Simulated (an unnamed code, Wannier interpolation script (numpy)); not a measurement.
# Strain and the Hall conductivities of CdAg

Aim: follow the Hall conductivities of CdAg as the cell is strained.

Main program and level: unnamed code; PBEsol, plane waves, spinors with spin–orbit coupling; Wannier interpolation.

## (1) The starting structure

It takes space group Pm-3m (No. 221, cubic). Conventional cell: a = 3.330 Å, b = 3.330 Å, c = 3.330 Å, α = 90.00°, β = 90.00°, γ = 90.00°. Nearest to Cd lie 8 Ag at 2.88 Å. Nearest to Ag lie 8 Cd at 2.88 Å. Farther neighbours are not listed.

The cell is taken from the Crystallography Open Database. 

## (2) SCF on spinors, the unnamed code

Without spin–orbit coupling the spin Hall conductivity of a non-magnetic crystal vanishes, so the run uses two-component states. It also sets the energy scale for the windows of the Wannier step. A path through the zone is solved too, as a test for the model.

File input.yaml:

```yaml
crystal:
  lattice:
    - [3.33, 0.0, 0.0]
    - [0.0, 3.33, 0.0]
    - [0.0, 0.0, 3.33]
  atoms:
    - { symbol: Cd, position: [0.5, 0.5, 0.5] }
    - { symbol: Ag, position: [0.0, 0.0, 0.0] }
kpoints:
  mp_grid: { grid: [6, 6, 6] }
  band_path:
    path:
      - [0.0, 0.0, 0.0]
      - [0.0, 0.5, 0.0]
      - [0.5, 0.5, 0.0]
      - [0.0, 0.0, 0.0]
      - [0.5, 0.5, 0.5]
      - [0.0, 0.5, 0.0]
    npoints: 15
scf:
  occupations: { method: fermi_dirac, width: 0.05 }
  n_extra_bands: 15
  max_iter: 120
hamiltonian:
  xc: pbesol
magnetization:
  noncollinear: true
  spin_orbit: true
output:
  write_bands: true
  eigenvalues: true
checkpoint:
  write: ck
```

Launch:

```console
$ dft run input.yaml --threads 2 --pin off --max-ram 5120MiB --backend cpu --events-out ev --progress --plain --runs-dir out
```

Numbers of over 12 decimals in the logs are rounded to 6 here.

What it wrote:

```text
scf.n_extra_bands = 15 over 39 filled bands (N_el = 39.0): the run solves 54 bands
Engine: dft, aarch64-unknown-linux-gnu
Pseudopotentials: kind: paw_fr
Pseudopotential: Cd, paw_fr, valence charge 20, recommended cutoff 420 eV (normal), Cd.paw#standard-fr
Pseudopotential: Ag, paw_fr, valence charge 19, recommended cutoff 420 eV (normal), Ag.paw#standard-fr
Functional definition: PBEsol
[...]
k-point 0: bands = [... 35 lower, 12.3107, 12.6134, 12.6134, 21.1569, 21.1569, 21.8266, 21.8266, 21.8266, ... 11 higher]
  k-point 1: bands = [... 35 lower, 12.2113, 12.4851, 12.4851, 19.0912, 19.0912, 22.1341, 22.1341, 22.5752, ... 11 higher]
  k-point 2: bands = [... 35 lower, 11.9659, 12.3280, 12.3280, 15.7333, 15.7333, 24.0912, 24.0912, 24.5618, ... 11 higher]
  k-point 19: bands = [... 35 lower, 12.6701, 19.0190, 19.0190, 20.5577, 20.5577, 20.7336, 20.7336, 20.8891, ... 11 higher]
[key lines of the parts left out:]
SCF converged after 8 iterations
Magnetization: |M| = 0.0000 μB,  M = (+0.0000, +0.0000, +0.0000) μB
Free energy (F): -15711.348959 eV
Fermi energy:    16.634433 eV
```

Elapsed: 10 s, on 2 threads of Arm Neoverse V2, shared host; peak memory 0.44 GiB.

Read from the output:

| Property | Result |
| --- | --- |
| Fermi energy | 16.63 eV |

The run, held to time reversal, converged; its Fermi energy lies at 16.63 eV on this program's zero.

## (3) Wannier functions

Hall sums need up to millions of k-points, far too many to solve directly. Wannier functions carry the Hamiltonian from a coarse mesh to any point. States in the frozen window are kept exactly on the mesh, and the wide outer window gives the s and p orbitals states to project on.

Trial orbitals: Cd 5s, Cd 5p, Cd 4d, Ag 5s, Ag 5p and Ag 4d (36 spinor functions). The windows are counted from the Fermi energy of the run before: outer to 35.6 eV above it, frozen to 3.0 eV.

input.yaml, the sections that differ from step 2:

```yaml
kpoints:
  mp_grid: { grid: [6, 6, 6] }
checkpoint:
  read: ck
output:
  wannier:
    kmesh: [4, 4, 4]
    projections:
      - { species: Cd, l: s, shell: 5 }
      - { species: Cd, l: p, shell: 5 }
      - { species: Cd, l: d, shell: 4 }
      - { species: Ag, l: s, shell: 5 }
      - { species: Ag, l: p, shell: 5 }
      - { species: Ag, l: d, shell: 4 }
    seedname: w
    disentanglement: { window: [6.95, 52.25], frozen_window: [6.95, 19.63] }
# crystal, scf, hamiltonian, magnetization: as in step 2
```

What it wrote:

```text
Cd: the file doesn't list 5p, so it is added from the neutral free atom; the dataset's partial waves leave at most 1.4e-2 of an orbital's norm unspanned inside its sphere
Ag: the file doesn't list 5p, so it is added from the neutral free atom; the dataset's partial waves leave at most 1.1e-2 of an orbital's norm unspanned inside its sphere
[...]
Crystal: 2 atoms, lattice volume = 36.926 Å³
[...]
k-point 0: bands = [... 35 lower, 12.3107, 12.6134, 12.6134, 21.1569, 21.1569, 21.8266, 21.8266, 21.8266, ... 11 higher]
  k-point 1: bands = [... 35 lower, 12.2114, 12.4851, 12.4851, 19.0912, 19.0912, 22.1341, 22.1341, 22.5752, ... 11 higher]
  k-point 2: bands = [... 35 lower, 11.9660, 12.3281, 12.3281, 15.7333, 15.7333, 24.0912, 24.0912, 24.5618, ... 11 higher]
  k-point 19: bands = [... 35 lower, 12.6702, 19.0190, 19.0190, 20.5577, 20.5577, 20.7336, 20.7336, 20.8891, ... 11 higher]
[key lines of the parts left out:]
SCF converged after 3 iterations
Magnetization: |M| = 0.0000 μB,  M = (+0.0000, +0.0000, +0.0000) μB
Free energy (F): -15711.348959 eV
Fermi energy:    16.634448 eV
```

It took 20 s on 2 threads; peak memory 0.64 GiB; 38 s of CPU time.

The run warns that some states missed the solver's threshold; the test on the path below shows whether that reached the model.

The run wrote the overlaps, projections and energies for the next step.

## (4) Sums over the zone

The spin Berry curvature peaks sharply where spin–orbit coupling splits states near the Fermi energy, so the sum is repeated on finer meshes, and a temperature smooths the occupation step.

A script picks the subspace from the projections, lowers the spread by a short descent, and takes spin and orbital operators from the orthonormalised projections. Pairs of states closer than 0.02 eV are damped in the spin and orbital sums (the key broadening serves the optics alone). Meshes are rounded to multiples of the Wannier mesh, and the results are averaged over the point group, which imposes its zeros and equalities. The tops of the windows are set anew from the energies on the Wannier mesh. 

File berry.in:

```
seed = w
model = projections
fermi_energy = 16.63443
temperature = 300
threads = 2
electrons = 23
meshes = 20 20 20  40 40 40  64 64 64
reduce_mesh = true
outer_window = 6.95 52.08
frozen_window = 6.95 19.63
subspace_iterations = 15
spread_steps = 150
start = atomic
broadening = 0.2
bands_file = bands.tsv
path = 0 0 0  0 0.5 0  0.5 0.5 0  0 0 0  0.5 0.5 0.5  0 0.5 0
check_window = 1.5
```

Launch:

```console
$ python berry.py berry.in
```

What it wrote:

```text
Wannier interpolation of Berry-phase quantities

 bands 100, functions 36, k-points 64 (4 4 4), neighbours 6
 states in the outer window: 66 to 80; frozen: 22 to 28
 subspace: Omega_I = 25.4182 A^2 after 15 iterations; least singular value of the projections 1.13e-01; spread descent 41 steps; share on the trial orbitals 0.9910
 total spread 41.1018 A^2
   n      centre (A)                     spread (A^2)
   1    1.6650    1.6650    1.6650     1.6967
   2    1.6650    1.6650    1.6650     1.6967
   3    1.6650    1.6650    1.6650     1.8128
   4    1.6650    1.6650    1.6650     1.8128
   5    1.6650    1.6650    1.6650     1.8129
   6    1.6650    1.6650    1.6650     1.8129
[...]
sums are averaged over 96 operations of the point group (48 with time reversal)
 Fermi level of the model for 23 electrons at 300 K: 16.5580 eV (-76 meV from the typed one)

 bands on the path within 1.5 eV of the Fermi level: miss against the run's own, r.m.s. 106.9 meV, largest 293 meV (114 levels)
 model ready after 8 s

 anomalous Hall conductivity at the Fermi level (S/cm)
   mesh            T = 0: yz          zx          xy    |  T: yz          zx          xy       seconds   points summed
   20   20   20          0.0         0.0         0.0  |         0.0         0.0         0.0       9.2      8000
   40   40   40          0.0         0.0         0.0  |         0.0         0.0         0.0       4.2      3584
   64   64   64          0.0         0.0         0.0  |         0.0         0.0         0.0      12.1     10560
 mesh 20 20 20: spin Hall z:xy x:yz y:zx      -3.6      -3.6      -3.6; orbital    -171.6    -171.6    -171.6; Nernst   0.000   0.000   0.000
 mesh 40 40 40: spin Hall z:xy x:yz y:zx     -21.7     -21.7     -21.7; orbital      -3.6      -3.6      -3.6; Nernst   0.000   0.000   0.000
 mesh 64 64 64: spin Hall z:xy x:yz y:zx      -1.5      -1.5      -1.5; orbital    -196.9    -196.9    -196.9; Nernst   0.000   0.000   0.000
 largest part removed by the averaging on the shifted mesh 20 20 20 (noise of model and mesh): ahc 0, shc 6, ohc 292

 at the Fermi level, T = 300 K: states below 22.998, density of states 0.520 /eV a cell
[...]
plasma energies xx yy zz (eV):    9.022    9.022    9.022
[...]
spin Hall conductivity ((hbar/e) S/cm); rows current, columns field
   x         0.0        0.0        0.0
             0.0        0.0       -1.5
             0.0        1.5        0.0
   y         0.0        0.0        1.5
             0.0        0.0        0.0
            -1.5        0.0        0.0
   z         0.0       -1.5        0.0
             1.5        0.0        0.0
             0.0        0.0        0.0
 orbital (atom-centred) Hall conductivity ((hbar/e) S/cm); rows current, columns field
   x         0.0        0.0        0.0
             0.0        0.0     -196.9
             0.0      196.9        0.0
   y         0.0        0.0      196.9
             0.0        0.0        0.0
          -196.9        0.0        0.0
   z         0.0     -196.9        0.0
           196.9        0.0        0.0
             0.0        0.0        0.0
[...]
done after 33 s
```

Run time: 34 s. Hardware: 2 threads; peak memory 0.35 GiB.

The model misses the run's bands near the Fermi energy by more than 50 meV r.m.s. or 400 meV, so its sums are not taken as properties.

This step gave:

| Quantity | Value |
| --- | --- |
| least singular value of the projections | 0.1130 |
| miss along the path near the Fermi energy, r.m.s. | 0.1069 eV |
| miss along the path near the Fermi energy, largest | 0.2926 eV |

## (5) SCF on spinors, the unnamed code

The cell is changed (volume strain +0.060, counted from the unstrained cell), and the chain is run anew.

The cell differs from the one that the last finished run ended in (a 3.330 → 3.395 Å, b 3.330 → 3.395 Å, c 3.330 → 3.395 Å).

input.yaml, the sections that differ from step 3:

```yaml
crystal:
  lattice:
    - [3.3953107, 0.0, 0.0]
    - [0.0, 3.3953107, 0.0]
    - [0.0, 0.0, 3.3953107]
  atoms:
    - { symbol: Cd, position: [0.5, 0.5, 0.5] }
    - { symbol: Ag, position: [0.0, 0.0, 0.0] }
kpoints:
  mp_grid: { grid: [6, 6, 6] }
  band_path:
    path:
      - [0.0, 0.0, 0.0]
      - [0.0, 0.5, 0.0]
      - [0.5, 0.5, 0.0]
      - [0.0, 0.0, 0.0]
      - [0.5, 0.5, 0.5]
      - [0.0, 0.5, 0.0]
    npoints: 15
output:
  write_bands: true
  eigenvalues: true
checkpoint:
  write: ck
# scf, hamiltonian, magnetization: as in step 3
```

Launch:

```console
$ dft run input.yaml --threads 2 --pin off --max-ram 5120MiB --backend cpu --events-out ev --progress --plain --runs-dir out
```

What it wrote:

```text
[...]
Crystal: 2 atoms, lattice volume = 39.142 Å³
Basis set: ecut = 420 eV, 751 PW (Γ)
Bands: 54, of which v1, the nominal top of the filled ones, is band 39 counted from 1 (38 counted from 0)
Symmetry: 48 space group operations + 48 with time reversal
[...]
k-points: 20 of 216
Projection manifold: j_resolved (fully-relativistic pseudo-atomic orbitals)
[...]
k-point 0: bands = [... 35 lower, 11.2104, 11.4994, 11.4994, 19.8480, 19.8480, 20.4836, 20.4836, 20.4836, ... 11 higher]
  k-point 1: bands = [... 35 lower, 11.1286, 11.3885, 11.3885, 17.7871, 17.7871, 20.7589, 20.7589, 21.1793, ... 11 higher]
  k-point 2: bands = [... 35 lower, 10.9269, 11.2514, 11.2514, 14.5323, 14.5323, 22.5913, 22.5913, 23.0411, ... 11 higher]
  k-point 19: bands = [... 35 lower, 11.5527, 17.5274, 17.5274, 19.2214, 19.2214, 19.3370, 19.3370, 19.4570, ... 11 higher]
[key lines of the parts left out:]
SCF converged after 8 iterations
Magnetization: |M| = 0.0000 μB,  M = (+0.0000, +0.0000, +0.0000) μB
Free energy (F): -15711.298346 eV
Fermi energy:    15.401392 eV
```

Wall time 11 s (2 threads); peak memory 0.45 GiB; 21 s of CPU time.

This step gave:

* Fermi energy: 15.40 eV

The run, held to time reversal, converged; its Fermi energy lies at 15.40 eV on this program's zero.

## (6) Wannier functions

The Wannier step is made anew for this run.

Trial orbitals: Cd 5s, Cd 5p, Cd 4d, Ag 5s, Ag 5p and Ag 4d (36 spinor functions). The windows are counted from the Fermi energy of the run before: outer to 34.3 eV above it, frozen to 3.0 eV.

input.yaml, the sections that differ from step 5:

```yaml
kpoints:
  mp_grid: { grid: [6, 6, 6] }
checkpoint:
  read: ck
output:
  wannier:
    kmesh: [4, 4, 4]
    projections:
      - { species: Cd, l: s, shell: 5 }
      - { species: Cd, l: p, shell: 5 }
      - { species: Cd, l: d, shell: 4 }
      - { species: Ag, l: s, shell: 5 }
      - { species: Ag, l: p, shell: 5 }
      - { species: Ag, l: d, shell: 4 }
    seedname: w
    disentanglement: { window: [5.94, 49.66], frozen_window: [5.94, 18.4] }
# crystal, scf, hamiltonian, magnetization: as in step 5
```

What it wrote:

```text
[...]
Crystal: 2 atoms, lattice volume = 39.142 Å³
Basis set: ecut = 420 eV, 751 PW (Γ)
Bands: 54, of which v1, the nominal top of the filled ones, is band 39 counted from 1 (38 counted from 0)
Symmetry: 48 space group operations + 48 with time reversal
[...]
k-points: 20 of 216
Projection manifold: j_resolved (fully-relativistic pseudo-atomic orbitals)
[...]
k-point 0: bands = [... 35 lower, 11.2105, 11.4995, 11.4995, 19.8480, 19.8480, 20.4836, 20.4836, 20.4836, ... 11 higher]
  k-point 1: bands = [... 35 lower, 11.1287, 11.3886, 11.3886, 17.7872, 17.7872, 20.7589, 20.7589, 21.1793, ... 11 higher]
  k-point 2: bands = [... 35 lower, 10.9269, 11.2515, 11.2515, 14.5323, 14.5323, 22.5913, 22.5913, 23.0412, ... 11 higher]
  k-point 19: bands = [... 35 lower, 11.5528, 17.5274, 17.5274, 19.2214, 19.2214, 19.3370, 19.3370, 19.4570, ... 11 higher]
[key lines of the parts left out:]
SCF converged after 3 iterations
Magnetization: |M| = 0.0000 μB,  M = (+0.0000, +0.0000, +0.0000) μB
Free energy (F): -15711.298346 eV
Fermi energy:    15.401409 eV
```

Run time: 21 s. Hardware: 2 threads; peak memory 0.66 GiB.

The run warns that some states missed the solver's threshold; the test on the path below shows whether that reached the model.

The run wrote the overlaps, projections and energies for the next step.

## (7) Sums over the zone

The script again builds its own model from the overlaps and sums it.

File berry.in:

```
seed = w
model = projections
fermi_energy = 15.40139
temperature = 300
threads = 2
electrons = 23
meshes = 20 20 20  40 40 40  60 60 60
reduce_mesh = true
outer_window = 5.94 49.45
frozen_window = 5.94 18.40
subspace_iterations = 15
spread_steps = 150
start = atomic
broadening = 0.2
bands_file = bands.tsv
path = 0 0 0  0 0.5 0  0.5 0.5 0  0 0 0  0.5 0.5 0.5  0 0.5 0
check_window = 1.5
```

Launch:

```console
$ python berry.py berry.in
```

What it wrote:

```text
Wannier interpolation of Berry-phase quantities

 bands 100, functions 36, k-points 64 (4 4 4), neighbours 6
 states in the outer window: 66 to 80; frozen: 22 to 28
 subspace: Omega_I = 26.0764 A^2 after 15 iterations; least singular value of the projections 1.21e-01; spread descent 40 steps; share on the trial orbitals 0.9913
 total spread 42.1702 A^2
   n      centre (A)                     spread (A^2)
   1    1.6977    1.6977    1.6977     1.7533
   2    1.6977    1.6977    1.6977     1.7533
   3    1.6977    1.6977    1.6977     1.8827
   4    1.6977    1.6977    1.6977     1.8827
   5    1.6977    1.6977    1.6977     1.8828
   6    1.6977    1.6977    1.6977     1.8828
[...]
sums are averaged over 96 operations of the point group (48 with time reversal)
 Fermi level of the model for 23 electrons at 300 K: 15.3097 eV (-92 meV from the typed one)

 bands on the path within 1.5 eV of the Fermi level: miss against the run's own, r.m.s. 58.3 meV, largest 136 meV (136 levels)
 model ready after 8 s

 anomalous Hall conductivity at the Fermi level (S/cm)
   mesh            T = 0: yz          zx          xy    |  T: yz          zx          xy       seconds   points summed
   20   20   20          0.0         0.0         0.0  |         0.0         0.0         0.0       9.3      8000
   40   40   40          0.0         0.0         0.0  |         0.0         0.0         0.0       4.2      3584
   60   60   60          0.0         0.0         0.0  |         0.0         0.0         0.0       8.8      7680
 mesh 20 20 20: spin Hall z:xy x:yz y:zx       4.4       4.4       4.4; orbital    -193.9    -193.9    -193.9; Nernst   0.000   0.000   0.000
 mesh 40 40 40: spin Hall z:xy x:yz y:zx       1.1       1.1       1.1; orbital    -118.3    -118.3    -118.3; Nernst   0.000   0.000   0.000
 mesh 60 60 60: spin Hall z:xy x:yz y:zx      11.9      11.9      11.9; orbital    -267.8    -267.8    -267.8; Nernst   0.000   0.000   0.000
 largest part removed by the averaging on the shifted mesh 20 20 20 (noise of model and mesh): ahc 0, shc 10, ohc 212

 at the Fermi level, T = 300 K: states below 22.999, density of states 0.558 /eV a cell
[...]
plasma energies xx yy zz (eV):    8.679    8.679    8.679
[...]
spin Hall conductivity ((hbar/e) S/cm); rows current, columns field
   x         0.0        0.0        0.0
             0.0        0.0       11.9
             0.0      -11.9        0.0
   y         0.0        0.0      -11.9
             0.0        0.0        0.0
            11.9        0.0        0.0
   z         0.0       11.9        0.0
           -11.9        0.0        0.0
             0.0        0.0        0.0
 orbital (atom-centred) Hall conductivity ((hbar/e) S/cm); rows current, columns field
   x         0.0        0.0        0.0
             0.0        0.0     -267.8
             0.0      267.8        0.0
   y         0.0        0.0      267.8
             0.0        0.0        0.0
          -267.8        0.0        0.0
   z         0.0     -267.8        0.0
           267.8        0.0        0.0
             0.0        0.0        0.0
[...]
done after 30 s
```

Elapsed: 31 s, on 2 threads; peak memory 0.35 GiB.

The model misses the run's bands near the Fermi energy by more than 50 meV r.m.s. or 400 meV, so its sums are not taken as properties.

Read from the output:

| Property | Result |
| --- | --- |
| least singular value of the projections | 0.1213 |
| miss along the path near the Fermi energy, r.m.s. | 0.05826 eV |
| miss along the path near the Fermi energy, largest | 0.1355 eV |

## (8) The state with spin–orbit coupling, the unnamed code

The cell is changed (volume strain -0.030, counted from the unstrained cell), and the chain is run anew.

The cell differs from the one that the last finished run ended in (a 3.395 → 3.296 Å, b 3.395 → 3.296 Å, c 3.395 → 3.296 Å).

input.yaml, the sections that differ from step 6:

```yaml
crystal:
  lattice:
    - [3.29636134, 0.0, 0.0]
    - [0.0, 3.29636134, 0.0]
    - [0.0, 0.0, 3.29636134]
  atoms:
    - { symbol: Cd, position: [0.5, 0.5, 0.5] }
    - { symbol: Ag, position: [0.0, 0.0, 0.0] }
kpoints:
  mp_grid: { grid: [6, 6, 6] }
  band_path:
    path:
      - [0.0, 0.0, 0.0]
      - [0.0, 0.5, 0.0]
      - [0.5, 0.5, 0.0]
      - [0.0, 0.0, 0.0]
      - [0.5, 0.5, 0.5]
      - [0.0, 0.5, 0.0]
    npoints: 15
output:
  write_bands: true
  eigenvalues: true
checkpoint:
  write: ck
# scf, hamiltonian, magnetization: as in step 6
```

Launch:

```console
$ dft run input.yaml --threads 2 --pin off --max-ram 5120MiB --backend cpu --events-out ev --progress --plain --runs-dir out
```

What it wrote:

```text
[...]
Crystal: 2 atoms, lattice volume = 35.818 Å³
Basis set: ecut = 420 eV, 739 PW (Γ)
Bands: 54, of which v1, the nominal top of the filled ones, is band 39 counted from 1 (38 counted from 0)
Symmetry: 48 space group operations + 48 with time reversal
[...]
k-points: 20 of 216
Projection manifold: j_resolved (fully-relativistic pseudo-atomic orbitals)
[...]
k-point 0: bands = [... 35 lower, 12.9135, 13.2233, 13.2233, 21.8718, 21.8718, 22.5602, 22.5602, 22.5602, ... 11 higher]
  k-point 1: bands = [... 35 lower, 12.8038, 13.0849, 13.0849, 19.8044, 19.8044, 22.8859, 22.8859, 23.3383, ... 11 higher]
  k-point 2: bands = [... 35 lower, 12.5343, 12.9160, 12.9160, 16.3926, 16.3926, 24.9116, 24.9116, 25.3935, ... 11 higher]
  k-point 19: bands = [... 35 lower, 13.2808, 19.8334, 19.8334, 21.2916, 21.2916, 21.4990, 21.4990, 21.6301, ... 11 higher]
[key lines of the parts left out:]
SCF converged after 8 iterations
Magnetization: |M| = 0.0000 μB,  M = (+0.0000, +0.0000, +0.0000) μB
Free energy (F): -15711.348962 eV
Fermi energy:    17.306756 eV
```

It took 9.9 s on 2 threads; peak memory 0.44 GiB; 19 s of CPU time.

This step gave:

- Fermi energy: 17.31 eV

The run, held to time reversal, converged; its Fermi energy lies at 17.31 eV on this program's zero.

(Part 1 of 2 ends here.)

[Logs and program files are shortened in this print: banners, set-up blocks, solver, clock and traceback lines can be left out without a mark of their own.]

[Logs are printed without paths, hosts, clocks, repeated set-up lines and the standing remarks that a program may print on its own settings, such as how far it seeks lower states.]

[Hosts, paths, dates, database ids (printed as entryN), source tags and the programs' standing remarks are cut or masked in the printed files.]

[Where a cell is said to come from a database of computed structures, the database is the Materials Project.]

[Lattice constants of own cells that a recipe calls measured were typed without a cited source.]
